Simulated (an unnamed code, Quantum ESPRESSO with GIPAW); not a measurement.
# YOF: NMR parameters from first principles

Wanted: NMR shieldings and quadrupolar couplings for each site of YOF.

**The experiment.** The 89Y shift is 125.6 ppm against aqueous Y3+, in “Recent progress in solid-state NMR of spin-½ low-γ nuclei applied to inorganic materials” (Recent progress in solid-state NMR of spin-½ low-γ nuclei applied to inorganic materials, 2023), quoting earlier work.

Calculated with Quantum ESPRESSO with GIPAW 8.0dev (patched build); DFT, PBEsol, plane-wave PAW (pslibrary 1.0.0 recipes), scalar-relativistic, GIPAW; a patched development version of the program.

Most raw output is cut from this account.

## 1. The starting structure

The structure is trigonal, space group R-3m (No. 166). Conventional cell: a = 3.774 Å, b = 3.774 Å, c = 18.823 Å, α = 90.00°, β = 90.00°, γ = 120.00°. Y has 4 O at 2.25 Å and 4 F at 2.42 Å nearest. Nearest to F lie 4 Y at 2.42 Å. Nearest to O lie 4 Y at 2.25 Å. Farther neighbours and most contacts between anions are not listed.

As a file:

```cif
data_structure
_symmetry_space_group_name_H-M 'R-3m:H'
_symmetry_Int_Tables_number 166
_cell_length_a 3.7738
_cell_length_b 3.7738
_cell_length_c 18.8226
_cell_angle_alpha 90.000
_cell_angle_beta 90.000
_cell_angle_gamma 120.000
_cell_volume 232.15
loop_
_atom_site_label
_atom_site_type_symbol
_atom_site_symmetry_multiplicity
_atom_site_Wyckoff_symbol
_atom_site_fract_x
_atom_site_fract_y
_atom_site_fract_z
_atom_site_occupancy
Y1 Y 6 c 0.66667 0.33333 0.09208 1
F1 F 6 c 0.33333 0.66667 0.29679 1
O1 O 6 c 0.66667 0.33333 0.21179 1
```

The cell is an entry of the Crystallography Open Database.

This structure had its atoms and cell relaxed beforehand (DFT, PBEsol, plane-wave PAW, default files (PAW set soft_2), scalar-relativistic, the unnamed code), starting from the database entry, since shieldings follow bond lengths closely.

## 2. Ground state

GIPAW is a response on top of the ground state, so the wavefunctions come first. Their errors pass straight into the induced current, hence the tight threshold. No empty states are asked for: the response is solved without them. The mesh has a spacing of 0.40 Å⁻¹ at most. The PAW files were made with ld1.x from the pslibrary 1.0.0 recipes, with GIPAW reconstruction switched on (the recipe of F slightly mended, as the packaged one fails to give a sound file).

scf.in

```
&control
  calculation = 'scf'
  prefix = 'x'
  outdir = './tmp/'
  pseudo_dir = './'
/
&system
  ibrav = 0
  nat = 6
  ntyp = 3
  ecutwfc = 55
  ecutrho = 330
  nbnd = 24
/
&electrons
  conv_thr = 1.0d-10
  mixing_beta = 0.7
  electron_maxstep = 100
/
ATOMIC_SPECIES
  Y 88.906 Y.pbesol-spn-kjpaw_psl.1.0.0-gipaw.UPF
  F 18.998 F.pbesol-n-kjpaw_psl.1.0.0-gipaw.UPF
  O 15.999 O.pbesol-n-kjpaw_psl.1.0.0-gipaw.UPF
CELL_PARAMETERS angstrom
  1.88689037 1.08939666 6.27418420
  -1.88689037 1.08939666 6.27418420
  0.00000000 -2.17879332 6.27418420
ATOMIC_POSITIONS crystal
  Y 0.75874431 0.75874431 0.75874431
  Y 0.24125569 0.24125569 0.24125569
  F 0.63012080 0.63012080 0.63012080
  F 0.36987920 0.36987920 0.36987920
  O 0.87845454 0.87845454 0.87845454
  O 0.12154546 0.12154546 0.12154546
K_POINTS automatic
  5 5 5 0 0 0
```

Started as:

```
> mpirun -np 4 pw.x -nk 4 -in scf.in > scf.out
```

It converged in 22 cycles to an estimated accuracy of 6e-11 Ry, on 19 irreducible k-points.

## 3. Shieldings

A uniform field breaks periodicity, so gipaw.x applies it as a wave of small q and takes the limit. It solves for the first-order states, builds the induced current and gets the field at each nucleus by Biot–Savart; the PAW spheres add what the smooth waves miss near the nuclei. pawproj makes the reconstruction use the PAW data sets' own projectors.

nmr.in

```
&inputgipaw
  job = 'nmr'
  prefix = 'x'
  tmp_dir = './tmp/'
  restart_mode = 'from_scratch'
  verbosity = 'low'
  q_gipaw = 0.01
  spline_ps = .true.
  conv_threshold = 1.0d-11
  use_nmr_macroscopic_shape = .false.
  pawproj(1) = .true.
  pawproj(2) = .true.
  pawproj(3) = .true.
/
```

Started as:

```
> mpirun -np 4 gipaw.x -in nmr.in > nmr.out
```

The f-sum rule is met to 0.0067 of 48.9 (0.01 %). Converged shieldings require that this miss be small, but a small miss does not prove them. gipaw.x warns that with these symmetry operations the susceptibility and the shape term are unreliable; the other terms are not touched.

From the symmetric part of each tensor, with principal values σ11 ≤ σ22 ≤ σ33: σ_iso is their mean, the span is σ33 − σ11 and the skew 3(σ_iso − σ22)/span. (gipaw.x prints an anisotropy in another convention.)

| site | atom no. | atoms in cell | σ_iso (ppm) | span (ppm) | skew |
| --- | --- | --- | --- | --- | --- |
| Y | 1 | 2 | 2476.9 | 218.3 | -1.00 |
| F | 3 | 2 | 200.1 | 80.3 | 1.00 |
| O | 5 | 2 | -204.8 | 99.8 | -1.00 |

The macroscopic shape term is switched off. For a spherical sample the valence susceptibility of this run would add about 7 ppm to every site, a rough estimate, since the susceptibility converges slowly and lacks part of the PAW terms, above all in hexagonal and trigonal cells. Differences within the crystal don't depend on it, but shieldings of different compounds can't be compared to better than a few ppm without it.

An axis of order three or more runs through Y, F and O, so two principal values coincide and the skew is ±1. In this run the largest span among the lighter atoms is that of O (site symmetry 3m), with principal values -271.4, -171.5 and -171.5 ppm.

## 4. Field gradients

17O has a quadrupole moment, which couples to the field gradient and broadens the lines. The gradient is a property of the ground-state density and needs no response; it is taken from a second code that counts the whole PAW charge. C_Q = eQV_zz/h, with Q = -0.02558 barn for 17O.

This step: DFT, PBEsol, plane-wave PAW, default files (PAW set soft_2), scalar-relativistic, field gradients (unnamed code), on the same atoms.

input.yaml

```yaml
crystal:
  lattice:
    - [1.8868903663, 1.0893966609, 6.2741842012]
    - [-1.8868903663, 1.0893966609, 6.2741842012]
    - [0.0, -2.1787933218, 6.2741842012]
  atoms:
    - { symbol: "Y", position: [0.7587443104, 0.7587443104, 0.7587443104] }
    - { symbol: "Y", position: [0.2412556896, 0.2412556896, 0.2412556896] }
    - { symbol: F, position: [0.6301208024, 0.6301208024, 0.6301208024] }
    - { symbol: F, position: [0.3698791976, 0.3698791976, 0.3698791976] }
    - { symbol: O, position: [0.8784545413, 0.8784545413, 0.8784545413] }
    - { symbol: O, position: [0.1215454587, 0.1215454587, 0.1215454587] }
kpoints:
  mp_grid: { grid: [5, 5, 5] }
scf:
  occupations: { method: fixed }
hamiltonian:
  xc: pbesol
output:
  forces: false
  stress: false
  efg: { quadrupole_moments_barn: { O: -0.02558 } }
```

Started as:

```
> dft run input.yaml --threads 4 --pin off --max-ram 8192MiB --backend cpu --events-out ev --progress --plain --runs-dir out
```

Wall time 2 s (4 threads); peak memory 0.4 GiB; 4.8 s of CPU time.

The same from gipaw.x, job efg, which warns that it leaves out the neighbours' augmentation charge. V_zz in 10²¹ V/m²:

| site | unnamed code | gipaw.x | η_Q, first | η_Q, second |
| --- | --- | --- | --- | --- |
| Y | 1.610 | 1.643 | 0.00 | 0.00 |
| F | 1.109 | 0.835 | 0.00 | 0.00 |
| O | -0.568 | -0.321 | 0.00 | 0.00 |

Among gradients over 0.05 the ratio is farthest from one on O, by 44 %; the first column is used below.

Among nuclei of half-integer spin the second-order effect is largest for 17O on O (spin 5/2, C_Q 0.35 MHz): at 9.4 T it moves the centre of gravity of the MAS line by -0.25 ppm from δ_iso, and by a quarter of that at twice the field, by δ_Q = −(3/40)(C_Q/ν0)²(1 + η²/3)[I(I+1) − 3/4]/[I²(2I−1)²] × 10⁶ ppm with ν0 = 54.3 MHz.

## 5. NMR parameters by site

A shielding is counted from the bare nucleus and a shift from a reference compound, with the opposite sign. A fitted line does better than one reference, as its slope takes up part of the functional's error.

Shifts follow from reference lines fitted to measured solids with this functional and these files. 19F: δ = (90.6 − σ) / 1.258, zero at CFCl3, fitted to 14 measured values, from BaF2, BaLiF3, CdF2, InF3, K3YF6, KF, LiF, MgF2 and NaF and others, with a scatter of 7.1 ppm r.m.s. (CaF2, LaF3 and ScF3 fall off this line, as semilocal functionals put their cations' empty d or f shells too low, and are left out), on σ without the shape term. Kinds of site that fitted badly were split off after the misses were seen, so the scatter is that of the points kept.

Covalently bonded atoms count as neighbours within 1.18 times the sum of their radii. Otherwise a cation's neighbours lie within 1.2 times its shortest bond (1.3 for large cations, each anion's radius taken off where they differ), and an anion's are the cations that count it.

| site | atom no. | atoms in cell | surroundings | bonds (Å) | δ_iso (ppm) | C_Q (MHz) | η_Q |
| --- | --- | --- | --- | --- | --- | --- | --- |
| Y | 1 | 2 | YF4O4 | 2.25 to 2.42 | - | - | - |
| F | 3 | 2 | bound to Y4 | 2.42 to 2.42 | -87.1 | - | - |
| O | 5 | 2 | bound to Y4 | 2.25 to 2.25 | - | 0.35 | 0.00 |

Simulated spectrum: 89Y static powder, 23.5 T (49.2 MHz), lines broadened by 4.4 ppm; the axis counts ppm from the isotropic position of Y, as −Δσ; rigid lattice, with dipolar and J couplings left out.

(offset (ppm), intensity): (171.7, 0.00), (163.3, 0.00), (154.9, 0.00), (146.5, 0.03), (138.7, 0.10), (130.3, 0.10), (121.9, 0.10), (114.2, 0.11), (105.8, 0.11), (97.4, 0.11), (89.7, 0.11), (81.3, 0.12), (72.9, 0.12), (64.5, 0.12), (56.7, 0.13), (48.3, 0.13), (39.9, 0.14), (32.2, 0.14), (23.8, 0.15), (15.4, 0.15), (7.6, 0.16), (-0.8, 0.17), (-9.2, 0.18), (-17.6, 0.19), (-25.3, 0.21), (-33.7, 0.23), (-42.1, 0.26), (-49.9, 0.30), (-58.3, 0.38), (-66.7, 0.60), (-71.2, 1.00), (-74.4, 0.43), (-82.8, 0.01), (-91.2, 0.00), (-98.9, 0.00)

Most prominent maxima (ppm: height): -71.2: 1.00.

Simulated spectrum, 19F MAS at 60 kHz, 9.4 T (376.7 MHz), lines broadened by 2 ppm; rigid lattice, with dipolar and J couplings left out: a single narrow line at -87.1 ppm.

## 6. What the settings change

Each row names what was changed: the structure as given shows what the relaxation did; another mesh tests the sampling of the zone; another functional shows how far the paramagnetic term hangs on the exchange-correlation form; another cell volume at fixed fractional coordinates shows the pull of bond length.

Changes of σ_iso (ppm) against the run above (PBEsol, cutoffs 55 and 330 Ry, mesh 5×5×5).

| run | f-sum miss | Y | F | O |
| --- | --- | --- | --- | --- |
| structure as given | 0.0065 | -15.1 | +2.4 | -12.1 |
| mesh 6×6×6 | 0.0067 | +0.1 | +0.3 | +0.1 |
| BLYP | 0.0064 | +25.8 | +15.5 | +12.1 |
| volume × 1.040 | 0.0067 | +14.4 | +3.8 | -1.8 |

The largest move is +25.8 ppm, on Y, from BLYP.

## 7. A bad input

One more run, with a slip of the kind that is easily made.

Changes to nmr.in since step 3:

```diff
@@ -8,3 +8,3 @@
   spline_ps = .true.
-  conv_threshold = 1.0d-11
+  conv_threshold = 1.0d-04
   use_nmr_macroscopic_shape = .false.
```

Started as:

```
> mpirun -np 4 gipaw.x -in nmr.in > nmr.out
```

The run ends without an error, but the fault (a loose response threshold) moves σ_iso of Y by -1210.6 ppm (both without the shape term); the f-sum rule is missed by 0.0079 electrons. Its numbers are not to be used. The first-order states are not solved.

## 8. Comparison with the measured values

Without a fitted line the measured shift still tests the calculation: for an exact theory σ + δ is one number for all compounds of a nucleus, up to the shape term, which is left out of σ and differs by some ppm between compounds.

| nucleus, site | σ_iso (ppm) | measured δ (ppm) | σ + δ (ppm) | σ + δ of other compounds, same level |
| --- | --- | --- | --- | --- |
| 89Y, Y | 2476.9 | 125.6 | 2602.5 | Y(OH)3 2556.0, YF3 2591.3 |

## 9. Outcome

* 89Y shielding without shape term: 2476.9 ppm
* 19F shift: -87.1 ppm
* 17O shielding without shape term: -204.8 ppm
* 17O size of C_Q: 0.35 MHz

**Reading.** 89Y has one site (YF4O4), with isotropic shielding 2476.9 ppm (shape term left out). A shift needs a reference, δ = σ_ref − σ, fixed on measured compounds; for 89Y of this kind at this level too few were at hand, or they scattered too widely about a line, so none is given. 19F has one site (bound to Y4), with isotropic shift -87.1 ppm. For 89Y, σ + δ is 2602.5 ppm here and 2573.6 ppm on average over 2 other sites: with that reference and slope one the shift would be off by -28.8 ppm. Going to mesh 6×6×6 changes no isotropic shielding by more than 0.32 ppm, so the main run is converged in that respect. A higher cutoff was not carried through on these files. The largest change with the functional is 25.8 ppm in absolute shielding; part of that drops out once each functional has its own reference line. The scalar-relativistic files are used with non-relativistic response operators, which weighs most on the heavy atoms' own shieldings. In PBE checks against another PAW code, field gradients made this way came out 2 to 6 % larger on O (three silicas and corundum) and 10 % smaller on Al (corundum alone). This build of gipaw.x prints that it is not audited and that its numbers are no references by themselves. It also reports spline_ps as false although the input sets it; why was not traced. Without spin-orbit coupling, gradients at and beside the heavy atoms are unsure.

[Logs are printed without paths, hosts, clocks, repeated set-up lines and the standing remarks that a program may print on its own settings, such as how far it seeks lower states.]

[Hosts, paths, dates, database ids (printed as entryN), source tags and the programs' standing remarks are cut or masked in the printed files.]

[Where no reference line passes its bar on scatter, no shift is given, so a measured shift of this compound may stand uncompared.]
